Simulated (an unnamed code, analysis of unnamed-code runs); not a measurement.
# V_Si (Si site 2) (0) in a 256-atom cell of SiC (P6_3mc)

Wanted: the geometry of V_Si (Si site 2) at charge 0 in SiC (P6_3mc), and the states that it brings. We take a cell of 256 host atoms with 1 Si taken out.

Main program and level: unnamed code; plane-wave PAW DFT, PBE; relaxation and single points of a defect supercell.

**1. The starting structure**

The cell holds 255 atoms: 127 Si and 128 C. Cell: a = 12.377 Å, b = 12.377 Å, c = 20.258 Å, α = 90.0°, β = 90.0°, γ = 120.0°. It derives from SiC (space group P6_3mc). Nearest the centre at fractional (0.333, 0.417, 0.625): C108 at 1.90 Å, C92 at 1.90 Å, C172 at 1.90 Å, C94 at 1.90 Å, Si105 at 3.09 Å, Si26 at 3.09 Å, Si169 at 3.09 Å, Si10 at 3.09 Å.

Screening for the image-charge correction: ε∞ = (7.02, 7.02, 7.32), ε0 = (10.34, 10.34, 11.03), computed on the host (DFPT, PBE).

The cell's shortest repeat is 12.4 Å.

Spin is on, and the cell's moment is fixed at 2 μB.

**2. Relaxation, PBE**

Each atom starts 0.05 Å or so off its site in a random direction: a symmetric start keeps its symmetry, and would miss off-centre moves and Jahn–Teller distortions. Forces are taken at the zone centre alone. The moment is locked at 2 μB to get this spin state; other moments, where tried, are runs of their own.

q0_M2.relax_smeared/input.yaml reads:

```yaml
crystal:
  lattice:
    - [3.09413765, 3.0e-08, 0.0]
    - [-1.54706885, 2.67960179, 0.0]
    - [0.0, 0.0, 10.12919871]
  atoms:
    - { symbol: Si, position: [0.0, 0.0, 0.49984858] }
    - { symbol: Si, position: [0.33333333, 0.66666667, 0.24990381] }
    - { symbol: Si, position: [0.66666667, 0.33333333, 0.74990381] }
    - { symbol: Si, position: [0.0, 0.0, 0.99984858] }
    - { symbol: C, position: [0.0, 0.0, 0.18730338] }
    - { symbol: C, position: [0.0, 0.0, 0.68730338] }
    - { symbol: C, position: [0.33333333, 0.66666667, 0.43794423] }
    - { symbol: C, position: [0.66666667, 0.33333333, 0.93794423] }
  supercell: [4, 4, 2]
  defects: [{ vacancy: 89 }]
basis:
  ecutwfc: 420
  xc_grid: 2
hamiltonian:
  xc: pbe
kpoints:
  mp_grid: { grid: [1, 1, 1] }
magnetization:
  spin_polarized: true
  initial_magnetization: 2
  spin_locking: { lock_magnetization: hard }
scf:
  occupations: { method: fermi_dirac, width: 0.01 }
  max_iter: 80
output:
  forces: true
  charged_corrections:
    epsilon: [7.02, 7.02, 7.32]
    static_epsilon: [10.34, 10.34, 11.03]
relax:
  f_tol: 0.01
  max_steps: 80
  random_displacement: { amplitude: 0.05, seed: 9947 }
checkpoint:
  write: "../q0_M2.relax_smeared.run"
  compress: false
  write_wavefunctions: true
  write_every: 100000
```

The run is started by

```sh
> dft run input.yaml --threads 12 --pin off --max-ram 56524MiB --backend cuda --events-out ev --progress --plain --runs-dir out --max-vram 78GiB
```

Numbers of over 12 decimals in the logs are rounded to 6 here.

The log of the run:

```text
Engine: dft, aarch64-unknown-linux-gnu
[...]
Pseudopotential: Si, paw, valence charge 4, recommended cutoff 420 eV (normal), Si.paw
Pseudopotential: C, paw, valence charge 4, recommended cutoff 420 eV (normal), C.paw
Functional definition: PBE
[...]
Crystal: 255 atoms, lattice volume = 2687.416 Å³
Basis set: ecut = 420 eV, 52633 PW (Γ), exchange–correlation on 180×180×288 points (8 copies of the dense FFT grid, shifted against one another)
Bands: 766, of which v1, the nominal top of the filled ones, is band 510 counted from 1 (509 counted from 0)
[...]
k-points: 1
[...]
Functional: x = pbe(κ = 0.804, μ = 0.219515), c = pbe(β = 0.066725)
[...]
preconditioner: auto → Resta (q_TF=auto, 2.322 Å⁻¹)  ε∞=4.8  [insulator: Δε(μ)=0.323 eV  Ē_g=11.785 eV  σ=0.010 eV  W_gap=1.00  n_scr=572 (ndim 8)  ℏωp=22.9 eV  f_vac=0.000  D(μ)=0.00/eV (n_scr^D=0)   [...]
spin=Collinear: Resta preconditioning applied to the charge; magnetization (m = ρ↑ − ρ↓) channel mixes plain (no charge-response kernel on spin).
SCF iter   2: F=—  HF=-112903.638939 eV  |F-HF|=—  |Δ(HF+E_count)|=   5.33e-1  Δρ=3.86e-3 (↑3.54e-3 ↓3.86e-3)  dr2=1.48e0  dr2_m=5.03e-2  M=2.000 μB ∫|m|=2.801 μB  β_m=0.59  ethr=3.36e-4  ⟨swp⟩=2.0  H [...]
[...]
SCF 2 converged in 9 iterations: F = -112903.293096 eV  dr2 = 3.98e-6
[...]
SCF 4 converged in 10 iterations: F = -112905.516659 eV  dr2 = 5.54e-9
[...]
SCF 6 converged in 3 iterations: F = -112905.521444 eV  dr2 = 7.94e-10
relax step   6: F+E_penalty+E_count = -112905.52144366 eV  Δ(F+E_penalty+E_count) = -7.392e-9 eV  max|allowed force component| = 5.551e-3 eV/Å  Δτ_max = 0.0000 Å  (3 SCF iters, accepted)
[...]
SCF converged after 3 iterations
[...]
```

Run time: 15 s. Hardware: 1 × NVIDIA GB200 with 12 threads of Arm Neoverse V2, shared host; peak memory 3.4 GiB; 44 s of CPU time.

Relaxation path:

```csv
step,energy less that of the first step (eV),largest force component (eV/Å)
1,0.0000,2.5187
3,-8.5913,0.0872
5,-8.6002,0.0055
6,-8.6002,0.0056
```

The atoms that moved most (Å, from the sites as typed, ahead of the random displacement):

```csv
atom,dx,dy,dz,length
C94,-0.006,0.004,0.210,0.210
C92,-0.009,-0.188,-0.071,0.201
C172,0.158,0.102,-0.071,0.201
C108,-0.160,0.093,-0.065,0.196
Si105,0.026,0.008,0.020,0.034
Si26,0.006,-0.026,0.020,0.033
Si99,0.015,-0.009,-0.020,0.027
C8,0.001,-0.011,-0.018,0.022
```

The largest force component ends at 0.0056 eV/Å, within the tolerance of 0.01 eV/Å. The energy fell by 8.60 eV, counted from the randomly displaced start.

The atoms nearest to the centre after the run:

```csv
atom,distance (Å)
C108,2.092
C172,2.096
C92,2.098
C94,2.113
Si153,3.082
Si74,3.083
Si105,3.088
Si26,3.089
Si168,3.097
Si169,3.097
Si89,3.098
Si10,3.099
Si104,3.106
Si99,3.107
Si163,3.109
Si84,3.110
```

**3. Single point on the relaxed structure**

The relaxed structure is kept and the sampling changed to a 2×2×2 shifted mesh. This run also reports how far each state near the gap is spread, and the spin density at the nuclei.

The sampling is now a 2×2×2 shifted mesh.

q0_M2.point/input.yaml reads:

```yaml
crystal:
  checkpoint: "../q0_M2.relax_smeared.run"
  host: checkpoint
basis:
  ecutwfc: 420
  xc_grid: 2
hamiltonian:
  xc: pbe
kpoints:
  mp_grid: { grid: [2, 2, 2], shift: [0.5, 0.5, 0.5] }
magnetization:
  spin_polarized: true
  initial_magnetization: 2
  spin_locking: { lock_magnetization: hard }
scf:
  occupations: { method: fermi_dirac, width: 0.01 }
  max_iter: 80
output:
  forces: true
  eigenvalues: true
  charged_corrections:
    epsilon: [7.02, 7.02, 7.32]
    static_epsilon: [10.34, 10.34, 11.03]
    defect_position: [0.333333, 0.416667, 0.624952]
  eigenstates: { localisation: true }
  populations: true
  efg: {}
  band_densities: [{ bands: [v1, v1] }, { bands: [c1, c1] }]
  write_density: true
  write_potential: true
  volumetric_format: npy
checkpoint:
  read: "../q0_M2.relax_smeared.run"
  write: "../q0_M2.point.run"
  compress: false
  write_wavefunctions: false
  write_every: 100000
```

The log of the run:

```text
Warning: at least one further symmetry operation maps every atom of the structure, as the run holds it, onto an atom to within 2.54e-5 (fractional), and is not used: no operation is sought that the at [...]
crystal.checkpoint: the structure is that of <dir>, a `relax` run, at its step 6: its result, under pbe at a charge of 0 e; 255 atoms read, 0 with a starting moment; crystal.structure_sha256 for this  [...]
[...]
Crystal: 255 atoms, lattice volume = 2687.416 Å³
Basis set: ecut = 420 eV, 52633 PW (Γ), exchange–correlation on 180×180×288 points (8 copies of the dense FFT grid, shifted against one another)
[...]
SCF iter   1: F=—  HF=-112913.267258 eV  |F-HF|=—  |Δ(HF+E_count)|=         —  Δρ=1.32e-3 (↑1.22e-3 ↓1.32e-3)  dr2=1.76e-1  dr2_m=2.84e-3  M=2.000 μB ∫|m|=3.057 μB  β_m=0.30  ethr=1.60e-5  ⟨swp⟩=12.2  [...]
[...]
SCF iter   2: F=—  HF=-112913.240060 eV  |F-HF|=—  |Δ(HF+E_count)|=   2.72e-2  Δρ=8.16e-4 (↑7.87e-4 ↓8.16e-4)  dr2=5.79e-2  dr2_m=1.95e-3  M=2.000 μB ∫|m|=3.075 μB  β_m=0.50  ethr=1.60e-5  ⟨swp⟩=2.0   [...]
[...]
SCF 1 converged in 10 iterations: F = -112913.233664 eV  dr2 = 6.41e-9
[...]
SCF converged after 10 iterations
[...]
spilling = 0.009737 (of n_electrons = 1020.000000)
--- Band densities, each state counted as filled ---
[...]
```

It took 52 s on 1 × NVIDIA GB200 with 12 threads; peak memory 9.6 GiB.

Under PBE at a 2×2×2 shifted mesh the largest force component on this structure is 0.14 eV/Å, so it isn't at rest in these settings.

States next to the filling edge at the first k-point, on the run's own zero (eigenstates.tsv). The participation number counts the atoms that a state is spread over, of 255; bands count from 0.

```csv
spin,band,energy (eV),occupation,participation,largest share on,share
down,503,8.867,1.00,124.3,C108,0.05
down,504,8.892,1.00,172.8,C87,0.01
down,505,8.927,1.00,164.6,C108,0.01
down,506,8.978,1.00,113.6,C108,0.06
down,507,9.042,1.00,185.5,C254,0.01
down,508,9.079,1.00,174.2,C108,0.02
down,509,9.952,0.00,11.4,C108,0.16
down,510,10.422,0.00,5.9,C92,0.29
down,511,10.556,0.00,6.3,C94,0.36
down,512,12.059,0.00,217.4,Si51,0.01
down,513,12.082,0.00,224.5,Si34,0.01
up,505,8.905,1.00,164.9,C92,0.01
up,506,8.933,1.00,164.3,C88,0.01
up,507,9.010,1.00,161.0,C172,0.03
up,508,9.054,1.00,172.6,C196,0.01
up,509,9.269,1.00,9.3,C92,0.24
up,510,9.424,1.00,8.9,C94,0.30
up,511,10.037,0.00,4.1,C108,0.48
up,512,12.055,0.00,214.5,Si178,0.01
up,513,12.075,0.00,225.8,Si2,0.01
up,514,12.209,0.00,245.5,Si241,0.01
up,515,12.236,0.00,164.3,Si50,0.01
```

Under PBE at the first k-point of a 2×2×2 shifted mesh, the highest filled state is spin up, spread over 9 of 255 atoms, and the lowest empty one, 0.53 eV above it, is spin down, spread over 11 of 255 atoms.

The largest moments in the atoms' spheres: C94 0.35, C92 0.34, C172 0.34, C108 -0.20, C252 0.03, C13 0.03 μB.

Isotropic hyperfine couplings from the contact spin densities (Fermi contact term with core polarisation, no dipolar part), the largest:

```csv
atom,isotope,distance from the centre (Å),contact spin density (e/Å³),A (MHz)
C94,13C,2.11,0.529,44.1
C172,13C,2.10,0.514,42.8
C92,13C,2.10,0.514,42.8
C108,13C,2.09,-0.195,-16.2
Si74,29Si,3.08,-0.184,12.1
Si153,29Si,3.08,-0.184,12.1
Si89,29Si,3.10,-0.181,11.9
Si168,29Si,3.10,-0.181,11.9
Si104,29Si,3.11,-0.176,11.6
Si84,29Si,3.11,-0.162,10.7
```

**4. Outcome**

- charge: 0
- total moment: 2.00 μB, locked in the input
- energy gained in the first finished relaxation of this state as set up: 8.60 eV, from the randomly displaced start
- largest displacement from the ideal sites: 0.21 Å
- atoms nearest to the centre: C 2.09, C 2.10, C 2.10, C 2.11, Si 3.08, Si 3.08, Si 3.09, Si 3.09, Si 3.10, Si 3.10, Si 3.10, Si 3.10, Si 3.11, Si 3.11 Å
- highest filled state at the first k-point: spin up, spread over 9 of 255 atoms
- lowest empty state at the first k-point: 0.53 eV above it, spin down, spread over 11 of 255 atoms
- largest contact hyperfine coupling: 44 MHz (13C, C94)

In words: At charge 0 the cell relaxes by 8.60 eV from its start (a figure that depends in part on that start) in its first finished relaxation; after the last one (PBE) atoms stand up to 0.21 Å from the ideal sites; at the first k-point the highest filled state is spread over 9 of 255 atoms and the lowest empty one lies 0.53 eV above it. place-levels (PBE) holds charge 0 at 2 μB, and puts (0/−1) at 0.65 eV above the valence top, with a gap of 2.23 eV. The energy fell by 8.600 eV from the randomly displaced start; against the sites as typed, C94 ends farthest off, by 0.21 Å. Limits: PBE makes the gap too small and tends to spread out bound carriers; force components of up to 0.14 eV/Å remain in a run at the final settings.

[Logs are printed without paths, hosts, clocks, repeated set-up lines and the standing remarks that a program may print on its own settings, such as how far it seeks lower states.]

[Hosts, paths, dates, database ids (printed as entryN), source tags and the programs' standing remarks are cut or masked in the printed files.]

[A defect's name tells the site on which it was built; relaxed atoms can leave that site.]

[For some hosts the program warned that the k-mesh of the response run may be too coarse for force constants and the static dielectric constant; such warnings are not shown here.]
